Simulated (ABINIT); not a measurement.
**Beyond one shot: MgO (Periclase)**

Wanted: G0W0 and self-consistent gaps of MgO (Periclase), with the cost of the cycles.

Main program and level: ABINIT 10.8.3; PBE and many-body steps on it, plane waves.

Most raw output is cut from this account.

The database entry behind the starting cell differs from later determinations by our own check (about 0.1 % long), so it need not match the best structure at ambient conditions.

## (1) The starting structure

Symmetry: Fm-3m, No. 225, cubic system. Conventional cell: a = 4.217 Å, b = 4.217 Å, c = 4.217 Å, α = 90.00°, β = 90.00°, γ = 90.00°. Nearest to Mg lie 6 O at 2.11 Å. Nearest to O lie 6 Mg at 2.11 Å. Farther neighbours and most contacts between anions are not listed.

The cell and positions come from the Crystallography Open Database and are kept as given unless a step says otherwise.

## (2) Empty states on the mesh, 6×6×6 mesh, 154 bands

This step: ABINIT 10.8.3; DFT, PBE, plane waves, norm-conserving pseudopotentials.

The sums over transitions need many empty states on a uniform mesh; this step solves for them.

Contents of run.abi:

```
acell 3*1.0 Angstrom
rprim 
  -0.000000000000 2.108500000000 2.108500000000
  2.108500000000 0.000000000000 2.108500000000
  2.108500000000 2.108500000000 0.000000000000
ntypat 2
znucl 12 8
natom 2
typat 1 2
xred 
  0.000000000000 0.000000000000 0.000000000000
  0.500000000000 0.500000000000 0.500000000000
pp_dirpath "pseudos"
pseudos "Mg.upf, O.upf"
ecut 38
ngkpt 6 6 6
nshiftk 1
shiftk 0 0 0
kptopt 1
chksymbreak 0
irdden 1
istwfk *1
nband 154
prtvol 0
optdriver 6
gwr_task "HDIAGO"
paral_kgb 0
occopt 1
indata_prefix "in"
outdata_prefix "out"
tmpdata_prefix "tmp"
```

Launch:

```bash
$ OMP_NUM_THREADS=1 mpirun -n 8 abinit run.abi > log
```

It took 6 s on 8 MPI ranks of Arm Neoverse V2, shared host; peak memory 1.3 GiB.

Numbers from this step:

```
gap                                                           : 4.733 eV
k of the valence top                                          : 0, 0, 0
k of the conduction bottom                                    : 0, 0, 0
least direct gap                                              : 4.733 eV
k points computed                                             : 16
lowest point of the top converged band, above the valence top : 202.6857 eV
```

On this mesh the gap is 4.733 eV.

The density comes from a self-consistent run that is not shown.

## (3) Screening, 6×6×6 mesh, 146 bands, screening to 261.2 eV

The RPA dielectric matrix is built and inverted for each q.

This step: RPA screening on PBE, plane waves, norm-conserving pseudopotentials.

Changes to run.abi since step 2:

```diff
@@ -20,10 +20,11 @@
 chksymbreak 0
-irdden 1
 istwfk *1
-nband 154
-prtvol 0
-optdriver 6
-gwr_task "HDIAGO"
-paral_kgb 0
 occopt 1
+irdwfk 1
+optdriver 3
+nband 146
+ecuteps 9.6
+inclvkb 2
+awtr 1
+symchi 1
 indata_prefix "in"
```

The job ended after 46 s (8 MPI ranks; peak memory 1.5 GiB; 6.1 min of CPU time).

Numbers from this step:

```yaml
eps_infinity_with_local_fields_on_this_mesh_along_the_program_s_q_direction: 3.037
the_same_without_local_fields: 3.258
plasma_frequency: 34.30 eV
plane_waves_in_the_screening_matrix: 169
```

Local fields lower ε∞ by 7 %.

## (4) G0W0

The self-energy is evaluated for the states that the input lists, and the levels follow from it, in one-shot runs by the linearised quasiparticle equation.

This step: G0W0 on PBE, plane waves, norm-conserving pseudopotentials.

Changes to run.abi since step 3:

```diff
@@ -23,8 +23,15 @@
 irdwfk 1
-optdriver 3
+optdriver 4
 nband 146
+gwcalctyp 0
+ecutsigx 38
+symsigma 1
+nkptgw 1
+kptgw 
+  0.0000000000 0.0000000000 0.0000000000
+bdgw 
+  6 12
 ecuteps 9.6
-inclvkb 2
-awtr 1
-symchi 1
+irdscr 1
+ppmodel 1
 indata_prefix "in"
```

Wall time 4.3 s (8 MPI ranks); peak memory 1.2 GiB; 34 s of CPU time.

This step gave:

```yaml
g0w0_gap_on_the_points_computed: 7.053 eV
starting_gap_on_the_mesh: 4.733 eV
k_of_the_valence_top: 0, 0, 0
k_of_the_conduction_bottom: 0, 0, 0
z_at_the_valence_top: 0.806
z_at_the_conduction_bottom: 0.854
least_direct_g0w0_gap_on_the_computed_points: 7.053 eV
```

The gap on the mesh goes from 4.73 eV to 7.05 eV, a correction of +2.32 eV.

## (5) evGW0, cycle 1

This step: evGW0 on PBE, plane waves, norm-conserving pseudopotentials.

Changes to run.abi since step 4:

```diff
@@ -25,10 +25,40 @@
 nband 146
-gwcalctyp 0
+gwcalctyp 10
 ecutsigx 38
 symsigma 1
-nkptgw 1
+nkptgw 16
 kptgw 
   0.0000000000 0.0000000000 0.0000000000
+  0.1666666667 0.0000000000 0.0000000000
+  0.3333333333 0.0000000000 0.0000000000
+  0.5000000000 0.0000000000 0.0000000000
+  0.1666666667 0.1666666667 0.0000000000
+  0.3333333333 0.1666666667 0.0000000000
+  0.5000000000 0.1666666667 0.0000000000
+  -0.3333333333 0.1666666667 0.0000000000
+  -0.1666666667 0.1666666667 0.0000000000
+  0.3333333333 0.3333333333 0.0000000000
+  0.5000000000 0.3333333333 0.0000000000
+  -0.3333333333 0.3333333333 0.0000000000
+  0.5000000000 0.5000000000 0.0000000000
+  0.5000000000 0.3333333333 0.1666666667
+  -0.3333333333 0.3333333333 0.1666666667
+  -0.3333333333 0.5000000000 0.1666666667
 bdgw 
-  6 12
+  1 15
+  1 15
+  1 15
+  1 15
+  1 15
+  1 15
+  1 15
+  1 15
+  1 15
+  1 15
+  1 15
+  1 15
+  1 15
+  1 15
+  1 15
+  1 15
 ecuteps 9.6
```

Run time: 7.1 min. Hardware: 8 MPI ranks; peak memory 2.2 GiB; 57 min of CPU time.

This step gave:

```yaml
quasiparticle_gap_on_the_mesh: 7.552 eV
gap_of_the_density_functional_on_the_mesh: 4.733 eV
k_of_the_valence_top: 0, 0, 0
k_of_the_conduction_bottom: 0, 0, 0
z_at_the_valence_top: 0.806
z_at_the_conduction_bottom: 0.854
least_direct_quasiparticle_gap_on_the_computed_points: 7.552 eV
```

Against G0W0 in ABINIT (6×6×6 mesh, 146 bands, screening to 261.2 eV, Godby-Needs plasmon pole), the gap moves by +0.499 eV. This first cycle still uses the starting levels; it takes the full correction, at all points of the mesh, and its linearised value is 7.053 eV.

## (6) evGW0, cycle 2

The corrected levels of the last cycle go back in.

Changes to run.abi since step 5:

```diff
@@ -66,2 +66,3 @@
 ppmodel 1
+irdqps 1
 indata_prefix "in"
```

Elapsed: 7.1 min, on 8 MPI ranks; peak memory 2.2 GiB.

Numbers from this step:

| Property | Result |
| --- | --- |
| quasiparticle gap on the mesh | 7.431 eV |
| gap of the density functional on the mesh | 4.733 eV |
| k of the valence top | 0, 0, 0 |
| k of the conduction bottom | 0, 0, 0 |
| least direct quasiparticle gap on the computed points | 7.431 eV |

Against the cycle before, the gap moves by −0.121 eV.

## (7) evGW0, cycle 3

run.abi is that of step 6.

Wall time 7.1 min (8 MPI ranks); peak memory 2.2 GiB; 57 min of CPU time.

This step gave:

```
quasiparticle gap on the mesh                         : 7.431 eV
gap of the density functional on the mesh             : 4.733 eV
k of the valence top                                  : 0, 0, 0
k of the conduction bottom                            : 0, 0, 0
least direct quasiparticle gap on the computed points : 7.431 eV
```

Against the cycle before, the gap moves by +0.000 eV.

## (8) Screening, 6×6×6 mesh, 146 bands, screening to 261.2 eV

This step: RPA screening on PBE, plane waves, norm-conserving pseudopotentials.

Contents of run.abi:

```
acell 3*1.0 Angstrom
rprim 
  -0.000000000000 2.108500000000 2.108500000000
  2.108500000000 0.000000000000 2.108500000000
  2.108500000000 2.108500000000 0.000000000000
ntypat 2
znucl 12 8
natom 2
typat 1 2
xred 
  0.000000000000 0.000000000000 0.000000000000
  0.500000000000 0.500000000000 0.500000000000
pp_dirpath "pseudos"
pseudos "Mg.upf, O.upf"
ecut 38
ngkpt 6 6 6
nshiftk 1
shiftk 0 0 0
kptopt 1
chksymbreak 0
istwfk *1
occopt 1
irdwfk 1
optdriver 3
nband 146
ecuteps 9.6
inclvkb 2
awtr 1
symchi 1
gwcalctyp 10
mbpt_sciss 3.192 eV
nqptdm 1
qptdm 
  0 0 0
indata_prefix "in"
outdata_prefix "out"
tmpdata_prefix "tmp"
```

Wall time 3.3 s (8 MPI ranks); peak memory 1.3 GiB; 25 s of CPU time.

This step gave:

- ε∞ with local fields, on this mesh, along the program's q direction: 2.615
- the same without local fields: 2.771
- plasma frequency: 34.30 eV
- plane waves in the screening matrix: 169

This screening uses the functional's bands under a rigid shift, the mean opening of the cycle before.

## (9) Screening, 6×6×6 mesh, 146 bands, screening to 261.2 eV

This step: RPA screening on PBE from quasiparticle energies, plane waves, norm-conserving pseudopotentials.

Changes to run.abi since step 8:

```diff
@@ -29,7 +29,21 @@
 symchi 1
+irdqps 1
 gwcalctyp 10
-mbpt_sciss 3.192 eV
-nqptdm 1
+nqptdm 15
 qptdm 
-  0 0 0
+  0.1666666667 0.0000000000 0.0000000000
+  0.3333333333 0.0000000000 0.0000000000
+  0.5000000000 0.0000000000 0.0000000000
+  0.1666666667 0.1666666667 0.0000000000
+  0.3333333333 0.1666666667 0.0000000000
+  0.5000000000 0.1666666667 0.0000000000
+  -0.3333333333 0.1666666667 0.0000000000
+  -0.1666666667 0.1666666667 0.0000000000
+  0.3333333333 0.3333333333 0.0000000000
+  0.5000000000 0.3333333333 0.0000000000
+  -0.3333333333 0.3333333333 0.0000000000
+  0.5000000000 0.5000000000 0.0000000000
+  0.5000000000 0.3333333333 0.1666666667
+  -0.3333333333 0.3333333333 0.1666666667
+  -0.3333333333 0.5000000000 0.1666666667
 indata_prefix "in"
```

Contents of mrgscr.stdin:

```
2
merged
q0_SCR
out_SCR
1
```

Launch:

```bash
$ OMP_NUM_THREADS=1 mpirun -n 8 abinit run.abi > log; mrgscr < mrgscr.stdin
```

The job ended after 45 s (8 MPI ranks; peak memory 1.5 GiB).

This step gave:

```yaml
plasma_frequency: 34.30 eV
plane_waves_in_the_screening_matrix: 169
```

This screening reads the quasiparticle levels of the cycle before.

## (10) evGW, cycle 1

This step: evGW on PBE, plane waves, norm-conserving pseudopotentials.

Changes to run.abi since step 9:

```diff
@@ -23,12 +23,10 @@
 irdwfk 1
-optdriver 3
+optdriver 4
 nband 146
-ecuteps 9.6
-inclvkb 2
-awtr 1
-symchi 1
-irdqps 1
 gwcalctyp 10
-nqptdm 15
-qptdm 
+ecutsigx 38
+symsigma 1
+nkptgw 16
+kptgw 
+  0.0000000000 0.0000000000 0.0000000000
   0.1666666667 0.0000000000 0.0000000000
@@ -48,2 +46,23 @@
   -0.3333333333 0.5000000000 0.1666666667
+bdgw 
+  1 15
+  1 15
+  1 15
+  1 15
+  1 15
+  1 15
+  1 15
+  1 15
+  1 15
+  1 15
+  1 15
+  1 15
+  1 15
+  1 15
+  1 15
+  1 15
+ecuteps 9.6
+irdscr 1
+ppmodel 1
+irdqps 1
 indata_prefix "in"
```

Launch:

```bash
$ OMP_NUM_THREADS=1 mpirun -n 8 abinit run.abi > log
```

Run time: 7.1 min. Hardware: 8 MPI ranks; peak memory 2.2 GiB.

Numbers from this step:

```
quasiparticle gap on the mesh                         : 8.057 eV
gap of the density functional on the mesh             : 4.733 eV
k of the valence top                                  : 0, 0, 0
k of the conduction bottom                            : 0, 0, 0
least direct quasiparticle gap on the computed points : 8.057 eV
```

Against G0W0 in ABINIT (6×6×6 mesh, 146 bands, screening to 261.2 eV, Godby-Needs plasmon pole), the gap moves by +1.004 eV.

## (11) Screening, 6×6×6 mesh, 146 bands, screening to 261.2 eV

This step: RPA screening on PBE, plane waves, norm-conserving pseudopotentials.

Contents of run.abi:

```
acell 3*1.0 Angstrom
rprim 
  -0.000000000000 2.108500000000 2.108500000000
  2.108500000000 0.000000000000 2.108500000000
  2.108500000000 2.108500000000 0.000000000000
ntypat 2
znucl 12 8
natom 2
typat 1 2
xred 
  0.000000000000 0.000000000000 0.000000000000
  0.500000000000 0.500000000000 0.500000000000
pp_dirpath "pseudos"
pseudos "Mg.upf, O.upf"
ecut 38
ngkpt 6 6 6
nshiftk 1
shiftk 0 0 0
kptopt 1
chksymbreak 0
istwfk *1
occopt 1
irdwfk 1
optdriver 3
nband 146
ecuteps 9.6
inclvkb 2
awtr 1
symchi 1
gwcalctyp 10
mbpt_sciss 3.887 eV
nqptdm 1
qptdm 
  0 0 0
indata_prefix "in"
outdata_prefix "out"
tmpdata_prefix "tmp"
```

The job ended after 3.1 s (8 MPI ranks; peak memory 0.66 GiB; 24 s of CPU time).

This step gave:

```
ε∞ with local fields, on this mesh, along the program's q direction : 2.548
the same without local fields                                       : 2.694
plasma frequency                                                    : 34.30 eV
plane waves in the screening matrix                                 : 169
```

This screening uses the functional's bands under a rigid shift, the mean opening of the cycle before.

## (12) Screening, 6×6×6 mesh, 146 bands, screening to 261.2 eV

This step: RPA screening on PBE from quasiparticle energies, plane waves, norm-conserving pseudopotentials.

Changes to run.abi since step 11:

```diff
@@ -29,7 +29,21 @@
 symchi 1
+irdqps 1
 gwcalctyp 10
-mbpt_sciss 3.887 eV
-nqptdm 1
+nqptdm 15
 qptdm 
-  0 0 0
+  0.1666666667 0.0000000000 0.0000000000
+  0.3333333333 0.0000000000 0.0000000000
+  0.5000000000 0.0000000000 0.0000000000
+  0.1666666667 0.1666666667 0.0000000000
+  0.3333333333 0.1666666667 0.0000000000
+  0.5000000000 0.1666666667 0.0000000000
+  -0.3333333333 0.1666666667 0.0000000000
+  -0.1666666667 0.1666666667 0.0000000000
+  0.3333333333 0.3333333333 0.0000000000
+  0.5000000000 0.3333333333 0.0000000000
+  -0.3333333333 0.3333333333 0.0000000000
+  0.5000000000 0.5000000000 0.0000000000
+  0.5000000000 0.3333333333 0.1666666667
+  -0.3333333333 0.3333333333 0.1666666667
+  -0.3333333333 0.5000000000 0.1666666667
 indata_prefix "in"
```

mrgscr.stdin is that of step 9.

Launch:

```bash
$ OMP_NUM_THREADS=1 mpirun -n 8 abinit run.abi > log; mrgscr < mrgscr.stdin
```

It took 44 s on 8 MPI ranks; peak memory 1.5 GiB.

This step gave:

| Quantity | Value |
| --- | --- |
| plasma frequency | 34.30 eV |
| plane waves in the screening matrix | 169 |

This screening reads the quasiparticle levels of the cycle before.

## (13) evGW, cycle 2

This step: evGW on PBE, plane waves, norm-conserving pseudopotentials.

Changes to run.abi since step 12:

```diff
@@ -23,12 +23,10 @@
 irdwfk 1
-optdriver 3
+optdriver 4
 nband 146
-ecuteps 9.6
-inclvkb 2
-awtr 1
-symchi 1
-irdqps 1
 gwcalctyp 10
-nqptdm 15
-qptdm 
+ecutsigx 38
+symsigma 1
+nkptgw 16
+kptgw 
+  0.0000000000 0.0000000000 0.0000000000
   0.1666666667 0.0000000000 0.0000000000
@@ -48,2 +46,23 @@
   -0.3333333333 0.5000000000 0.1666666667
+bdgw 
+  1 15
+  1 15
+  1 15
+  1 15
+  1 15
+  1 15
+  1 15
+  1 15
+  1 15
+  1 15
+  1 15
+  1 15
+  1 15
+  1 15
+  1 15
+  1 15
+ecuteps 9.6
+irdscr 1
+ppmodel 1
+irdqps 1
 indata_prefix "in"
```

Launch:

```bash
$ OMP_NUM_THREADS=1 mpirun -n 8 abinit run.abi > log
```

It took 7.1 min on 8 MPI ranks; peak memory 2.2 GiB.

This step gave:

```
quasiparticle gap on the mesh                         : 8.147 eV
gap of the density functional on the mesh             : 4.733 eV
k of the valence top                                  : 0, 0, 0
k of the conduction bottom                            : 0, 0, 0
least direct quasiparticle gap on the computed points : 8.147 eV
```

Against the cycle before, the gap moves by +0.090 eV.

## (14) The runs together

Times are wall times on 8 MPI ranks of Arm Neoverse V2, shared host, good to a factor of about two. A run's time includes the screening step that it read.

```tsv
run	mesh	bands	screening cutoff (eV)	DFT gap (eV)	gap on the mesh (eV)	direct (eV)	ε∞ used	time
G0W0	6×6×6	146	261.2	4.733	7.053	7.053	3.04	50 s
evGW0, cycle 1	6×6×6	146	261.2	4.733	7.552	7.552	3.04	7.8 min
evGW0, cycle 2	6×6×6	146	261.2	4.733	7.431	7.431	3.04	7.9 min
evGW0, cycle 3	6×6×6	146	261.2	4.733	7.431	7.431	3.04	7.8 min
evGW, cycle 1	6×6×6	146	261.2	4.733	8.057	8.057	2.61	7.9 min
evGW, cycle 2	6×6×6	146	261.2	4.733	8.147	8.147	2.55	7.9 min
```

## (15) Outcome

| Item | Value |
| --- | --- |
| G0W0 | 7.053 eV |
| evGW0, cycle 1 | 7.552 eV |
| evGW0, cycle 2 | 7.431 eV |
| evGW0, cycle 3 | 7.431 eV |
| evGW, cycle 1 | 8.057 eV |
| evGW, cycle 2 | 8.147 eV |
| known limits | not at the basis limit |

**Reading.** Only the bands that the input lists are updated; the others, empty or deep, keep the functional's energies or take a rigid shift. The evGW loop starts from the last levels of evGW0, so its cycles and time come on top of those. evGW0 ends at 7.43 eV, +0.38 eV from G0W0, after 3 cycles that took 21 min beside the first screening; the last moved the gap by 0.000 eV. evGW ends at 8.15 eV, +1.09 eV from G0W0, after 2 cycles that took 16 min beside the first screening; the last moved the gap by 0.090 eV, so the loop had not settled. The first cycle of evGW0 takes the full correction, without the factor Z, so it overshoots the one-shot value. Bands and cutoff are finite, so the gap is not at the basis limit. The miss can reach some tenths of an eV and take either sign; the mesh is an error of its own. In the updated screening the q = 0 part is built from Kohn-Sham bands under a rigid shift, the other q from the quasiparticle levels.

[Paths, hosts, dates, memory and timing lines, banners, echoed tables and standing remarks are left out of the program output.]

[Logs are printed without paths, hosts, clocks, repeated set-up lines and the standing remarks that a program may print on its own settings, such as how far it seeks lower states.]

[Runs of the session that timed out or met a known fault of the program may be left out.]

[Hosts, paths, dates, database ids (printed as entryN), source tags and the programs' standing remarks are cut or masked in the printed files.]

[G0W0 gaps are taken among the corrected bands and points alone; a level outside them can change the order at an edge.]

[Where the unnamed code stands beside ABINIT at settings called matched, ABINIT's density can come from a denser mesh and the files from another edition; pairs whose starting gaps differed by over 0.03 eV were left out, so agreement reads better than it is.]
